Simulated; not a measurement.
# TlSe (model structure): convergence and level of theory in optics, part 2 of 2

How far do the settings move the optical read-outs of TlSe (model structure)? The cell was made here by substitution or stacking, whether or not such a phase is known.

DFT, PBE, plane-wave PAW, default files, scalar-relativistic, independent-particle optical response without local fields.

So far. Step 4 (Open boundary along the normal): The static polarisability stays at 7.14 Å, the least direct gap stays at 0.587 eV, the onset stays at 0.911 eV and the strongest peak stays at 3.87 eV, at 2.3 times the base run's time. Step 6 (Sum at the mesh points, 13×13×1): The static polarisability goes from 7.14 to 7.22 Å and the least direct gap stays at 0.587 eV, in 37 % of the base run's time.

## 7. Spin-orbit coupling

Spin-orbit coupling splits p, d and f bands, most on heavy atoms, and doubles the states to solve for.

This step: DFT, PBE, plane-wave PAW, default files, with spin-orbit coupling, independent-particle optical response without local fields.

Input file input.yaml:

```yaml
crystal:
  lattice:
    - [4.2377166815, 0.0, 0.0]
    - [-2.1188583408, 3.6699703002, 0.0]
    - [0.0, 0.0, 20.48]
  atoms:
    - { symbol: Tl, position: [0.0, 0.0, 0.5709971777] }
    - { symbol: Tl, position: [0.0, 0.0, 0.4290028223] }
    - { symbol: Se, position: [0.3333333333, 0.6666666667, 0.6338367221] }
    - { symbol: Se, position: [0.3333333333, 0.6666666667, 0.3661632779] }
kpoints:
  mp_grid: { grid: [7, 7, 1] }
scf:
  occupations: { method: fixed }
hamiltonian:
  xc: pbe
  pseudopotentials: { kind: paw_fr }
magnetization:
  noncollinear: true
  spin_orbit: true
output:
  optics:
    e_range: [0, 15]
    de: 0.05
    sigma: 0.1
    nscf_kmesh: { grid: [15, 15, 1] }
    bands: { spectra_wanted_up_to: 15 }
```

Launch:

```console
$ dft run input.yaml --threads 4 --pin off --max-ram 8192MiB --backend cpu --events-out ev --progress --plain --runs-dir out
```

Numbers of over 12 decimals in the logs are rounded to 6 here.

Log:

```text
[...]
Crystal: 4 atoms, lattice volume = 318.511 Å³
Basis set: ecut = 420 eV, 6195 PW (Γ)
Bands: 70, of which v1, the nominal top of the filled ones, is band 58 counted from 1 (57 counted from 0)
[...]
k-points: 8 of 49 (time reversal used)
[...]
SCF 1 converged in 12 iterations: F = -33899.114456 eV  dr2 = 3.19e-12
[...]
SCF converged after 12 iterations
Magnetization: |M| = 0.0000 μB,  M = (+0.0000, +0.0000, +0.0000) μB
[...]
Free energy (F): -33899.114456 eV
[...]
Fermi energy:    -0.986827 eV
[...]
(head of the table of spectra)
# eps_inf(xx yy zz) = 5.585442 5.585442 6.881710
# eps_inf_bands = all
# eps_inf_summed_bands(xx yy zz) = 5.531059 5.531059 6.827794
# eps_inf_completed(xx yy zz) = 5.585442 5.585442 6.881710
# k_sum = mesh_cells
# eps2_relative_error = 0.0008
# eps_inf_relative_error = 0.0038
# f_sum_n_eff(xx yy zz) = 27.206890 27.206890 27.259494 of n_electrons = 58.000000
# f_sum_n_eff_momentum_only(xx yy zz) = 21.235516 21.235516 21.232115
# n_bands = 190
# n_bands_set_by = photon_energy
# valid_up_to_ev = 20.616888
# evaluated_top_ev = 70.650000
# all_electron_strengths = true
# band_completion = completed
# lanczos_steps = 8
# wanted_up_to_ev = 15.000000
# change_inside_cells = 0.0011 (estimated)
```

It took 7.7 min on 4 threads of AMD EPYC 9R14 (Zen 4), shared host; peak memory 3.9 GiB; 26 min of CPU time.

Read-outs, printed or worked out from the files:

| Item | Value |
| --- | --- |
| static polarisability along x | 7.473 Å |
| onset (0.5 % absorbance, or the direct gap if higher) | 0.7527 eV |
| strongest absorbance peak | 3.809 eV |
| peak absorbance | 21.15 % |
| least direct gap on the mesh | 0.5363 eV |
| bands summed | 190 |
| spectra valid up to | 20.62 eV |
| program's estimate of the k-sum error in Im epsilon | 0.08 % |
| electrons in the f-sum | 27.21 |

The absorbance of the free sheet has structure finer than the step of the table below, so its rows give means over 0.5 eV, whole bins alone (the curve runs from 0 to 15 eV). Peaks (eV: height): base run 2.45: 17.8, 2.85: 17.4, 3.85: 23.7, 5.05: 16.3, 5.70: 19.9, 9.10: 9.92, 13.85: 5.30; spin-orbit coupling 2.50: 16.9, 3.80: 21.1, 4.50: 12.8, 4.90: 17.6, 5.80: 18.3, 9.10: 9.45, 14.75: 5.99.

The runs together. Table of absorbance of the free sheet by photon energy; means over each step:

| photon energy (eV) | base run (%) | spin-orbit coupling (%) |
| --- | --- | --- |
| 0.5 | 8.0e-5 | 0.193 |
| 1.0 | 1.56 | 1.49 |
| 1.5 | 2.76 | 2.80 |
| 2.0 | 3.62 | 3.84 |
| 2.5 | 14.0 | 13.4 |
| 3.0 | 12.5 | 13.3 |
| 3.5 | 7.59 | 9.88 |
| 4.0 | 17.4 | 15.8 |
| 4.5 | 9.86 | 11.1 |
| 5.0 | 15.2 | 14.9 |
| 5.5 | 14.6 | 14.0 |
| 6.0 | 16.9 | 14.8 |
| 6.5 | 13.4 | 12.7 |
| 7.0 | 9.39 | 8.14 |
| 7.5 | 5.97 | 7.51 |
| 8.0 | 5.40 | 6.10 |
| 8.5 | 5.37 | 6.29 |
| 9.0 | 8.43 | 8.05 |
| 9.5 | 8.06 | 7.44 |
| 10.0 | 6.35 | 6.42 |
| 10.5 | 6.08 | 6.66 |
| 11.0 | 5.49 | 6.37 |
| 11.5 | 5.01 | 4.24 |
| 12.0 | 4.61 | 3.36 |
| 12.5 | 2.78 | 3.28 |
| 13.0 | 2.67 | 3.66 |
| 13.5 | 4.02 | 3.91 |
| 14.0 | 4.00 | 4.31 |
| 14.5 | 3.46 | 5.06 |

The static polarisability goes from 7.14 to 7.47 Å, the least direct gap goes from 0.587 to 0.536 eV, the onset goes from 0.911 to 0.753 eV and the strongest peak goes from 3.87 to 3.81 eV, at 8.9 times the base run's time.

## 8. Functional PBEsol

Another local or semilocal functional on the same cell shows how much of the result is the choice of functional.

This step: DFT, PBEsol, plane-wave PAW, default files, scalar-relativistic, independent-particle optical response without local fields.

input.yaml, as its differences from that of step 7:

```diff
@@ -15,7 +15,4 @@
 hamiltonian:
-  xc: pbe
-  pseudopotentials: { kind: paw_fr }
-magnetization:
-  noncollinear: true
-  spin_orbit: true
+  xc: pbesol
+  pseudopotentials: { kind: paw }
 output:
```

Log:

```text
[...]
Crystal: 4 atoms, lattice volume = 318.511 Å³
Basis set: ecut = 420 eV, 6195 PW (Γ)
Bands: 35, of which v1, the nominal top of the filled ones, is band 29 counted from 1 (28 counted from 0)
[...]
k-points: 8 of 49 (time reversal used)
[...]
SCF 1 converged in 10 iterations: F = -33440.219082 eV  dr2 = 5.01e-12
[...]
SCF converged after 10 iterations
Free energy (F): -33440.219082 eV
[...]
Fermi energy:    -1.082237 eV
[...]
(head of the table of spectra)
# eps_inf(xx yy zz) = 5.495437 5.495437 7.119330
# eps_inf_bands = all
# eps_inf_summed_bands(xx yy zz) = 5.442075 5.442075 7.066327
# eps_inf_completed(xx yy zz) = 5.495437 5.495437 7.119330
# k_sum = mesh_cells
# eps2_relative_error = 0.0010
# eps_inf_relative_error = 0.0038
# f_sum_n_eff(xx yy zz) = 27.443433 27.443433 27.487567 of n_electrons = 58.000000
# f_sum_n_eff_momentum_only(xx yy zz) = 21.326753 21.326753 21.330062
# n_bands = 96
# n_bands_set_by = photon_energy
# valid_up_to_ev = 21.085735
# evaluated_top_ev = 70.350000
# all_electron_strengths = true
# band_completion = completed
# lanczos_steps = 8
# wanted_up_to_ev = 15.000000
# change_inside_cells = 0.0016 (estimated)
```

It took 51 s on 4 threads; peak memory 1.7 GiB; 3.2 min of CPU time.

Read-outs, printed or worked out from the files:

* static polarisability along x: 7.326 Å
* onset (0.5 % absorbance, or the direct gap if higher): 0.8908 eV
* peak absorbance: 23.87 %
* least direct gap on the mesh: 0.5622 eV
* bands summed: 96
* spectra valid up to: 21.09 eV
* program's estimate of the k-sum error in Im epsilon: 0.1 %
* electrons in the f-sum: 27.44

The absorbance of the free sheet has structure finer than the step of the table below, so its rows give means over 0.5 eV, whole bins alone (the curve runs from 0 to 15 eV). Peaks (eV: height): base run 2.45: 17.8, 2.85: 17.4, 3.85: 23.7, 5.05: 16.3, 5.70: 19.9, 9.10: 9.92, 13.85: 5.30; functional PBEsol 2.40: 18.0, 2.80: 18.0, 3.80: 23.8, 5.00: 16.2, 5.85: 20.0, 9.05: 9.33.

The runs together. The absorbance of the free sheet by photon energy; means over each step:

| photon energy (eV) | base run (%) | functional PBEsol (%) |
| --- | --- | --- |
| 0.5 | 8.0e-5 | 2.2e-4 |
| 1.0 | 1.56 | 1.67 |
| 1.5 | 2.76 | 2.75 |
| 2.0 | 3.62 | 3.74 |
| 2.5 | 14.0 | 14.6 |
| 3.0 | 12.5 | 12.5 |
| 3.5 | 7.59 | 9.24 |
| 4.0 | 17.4 | 16.3 |
| 4.5 | 9.86 | 10.2 |
| 5.0 | 15.2 | 15.1 |
| 5.5 | 14.6 | 15.4 |
| 6.0 | 16.9 | 16.9 |
| 6.5 | 13.4 | 12.7 |
| 7.0 | 9.39 | 8.84 |
| 7.5 | 5.97 | 5.97 |
| 8.0 | 5.40 | 5.22 |
| 8.5 | 5.37 | 5.53 |
| 9.0 | 8.43 | 8.38 |
| 9.5 | 8.06 | 8.20 |
| 10.0 | 6.35 | 5.99 |
| 10.5 | 6.08 | 5.84 |
| 11.0 | 5.49 | 5.46 |
| 11.5 | 5.01 | 4.92 |
| 12.0 | 4.61 | 4.56 |
| 12.5 | 2.78 | 2.58 |
| 13.0 | 2.67 | 2.80 |
| 13.5 | 4.02 | 4.09 |
| 14.0 | 4.00 | 3.72 |
| 14.5 | 3.46 | 3.76 |

The static polarisability goes from 7.14 to 7.33 Å, the least direct gap goes from 0.587 to 0.562 eV, the onset goes from 0.911 to 0.891 eV and the strongest peak goes from 3.87 to 3.81 eV, at about the same cost.

## 9. Cost and result

Missteps, static runs and runs along another axis are left out of this table.

Times are for 4 threads of AMD EPYC 9R14 (Zen 4), shared host. Results by setting:

| no. | run | static polarisability along x (Å) | least direct gap on the mesh (eV) | time | memory (GiB) |
| --- | --- | --- | --- | --- | --- |
| 1 | spectrum | 7.143 | 0.5870 | 52 s | 1.7 |
| 2 | open boundary along the normal | 7.143 | 0.5870 | 2 min | 2.1 |
| 3 | sum at the mesh points, 13×13×1 (k not converged) | 7.222 | 0.5870 | 19 s | 1.1 |
| 4 | spin-orbit coupling | 7.473 | 0.5363 | 7.7 min | 3.9 |
| 5 | functional PBEsol | 7.326 | 0.5622 | 51 s | 1.7 |

## 10. Results

```json
{
  "static polarisability along x": "7.14 Å",
  "onset (0.5 % absorbance, or the direct gap if higher)": "0.911 eV",
  "strongest absorbance peak": "3.87 eV",
  "peak absorbance": "23.9 %"
}
```

In words: The static polarisability, missteps apart, moves most in “spin-orbit coupling” (+5 %), “functional PBEsol” (+3 %) and “sum at the mesh points, 13×13×1” (+1 %). It changes by under 1 % in “open boundary along the normal”. In the base run the highest peak of the absorbance is 23.9 % of normally incident light, at 3.87 eV (E ∥ x, up to 15 eV). Across the runs of step 9 the static polarisability along x runs from 7.14 Å (open boundary along the normal) to 7.47 Å (spin-orbit coupling), while the wall time spans a factor of 24. Excitons and phonon-assisted transitions are missing, and so are local fields; PBE gaps are as a rule too small, which pulls the onset down and the polarisability up, while the missing spin-orbit coupling works the other way with such heavy atoms. In the base run ε includes the program's bounded estimate of what the bands above those summed add. Spin-orbit coupling is left out of the base run although heavy atoms are present. In the base run the cell is 20.5 Å high, and the in-plane polarisability is (ε − 1) times that height over 4π; a run in another cell uses its own height.

[Logs are printed without paths, hosts, clocks, repeated set-up lines and the standing remarks that a program may print on its own settings, such as how far it seeks lower states.]

[Hosts, paths, dates, database ids (printed as entryN), source tags and the programs' standing remarks are cut or masked in the printed files.]
